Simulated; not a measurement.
Entries from a set of simulations; values are calculated unless marked as measured.

## Glassy Na2Si4O9 (135 atoms): geometry optimisation

The cell holds 135 atoms: 18 Na, 81 O and 36 Si. Its edges and angles: a = 12.382 Å, b = 12.382 Å, c = 12.382 Å, α = 90.0°, β = 90.0°, γ = 90.0°. 135 atoms (18 Na, 81 O, 36 Si) placed at random at 2.38 g/cm^3, melted at 4500 K for 20 ps at fixed volume with the Morse and Coulomb pair potential with partial charges (Pedone, Malavasi, Menziani, Cormack and Segre, J. Phys. Chem. B 110, 11780 (2006)). Quenched from 4500 K to 300 K at 20 K/ps and fixed volume, held 5 ps. The density is a measured one.; then relaxed.

* method: Kohn-Sham DFT, PBE, PAW (set soft_2), plane waves (and 1 further level or step)
* program: unnamed code
* settings of one run: cutoff 420 eV, 1×1×1 k-mesh, fixed occupations, threads 4, repeats 1×1×1
* cost: 4 runs, 4.8 min in all on 4 threads of Intel Xeon Platinum 8488C (Sapphire Rapids), shared host (the runs of this entry)
* notes: One k-point samples the zone, so gaps and level spacings can miss the band edges. Between filled and empty levels lie 3.11 eV (at Γ alone); a semilocal functional tends to put such gaps too low. In a disordered cell it changes from sample to sample, and tail or defect levels can set it.
* energy change in the relaxation: -78.58 meV/atom
* r.m.s. displacement: 0.304 Å
* largest displacement: 1.081 Å
* free energy per atom: -709.2455 eV/atom
* pressure: -1.124 GPa
* r.m.s. force component: 0.0078 eV/Å
* spacing of highest filled and lowest empty level: 3.108 eV
* wall time of the 4 DFT runs: 4.8 min

Relaxation lowers the energy by 78.6 meV/atom and moves atoms by 0.30 Å r.m.s.; the r.m.s. force component goes from 1.3 to 0.0078 eV/Å, the pressure goes from 3.0 to -1.1 GPa, and the gap from 2.44 to 3.11 eV. By the final cutoffs 7 of 211 bonded pairs parted and 15 joined. First to last step the energy falls by 10.608 eV; the largest move, 1.08 Å, is that of Na4.

[Hosts, paths, dates, database ids (printed as entryN), source tags and the programs' standing remarks are cut or masked in the printed files.]
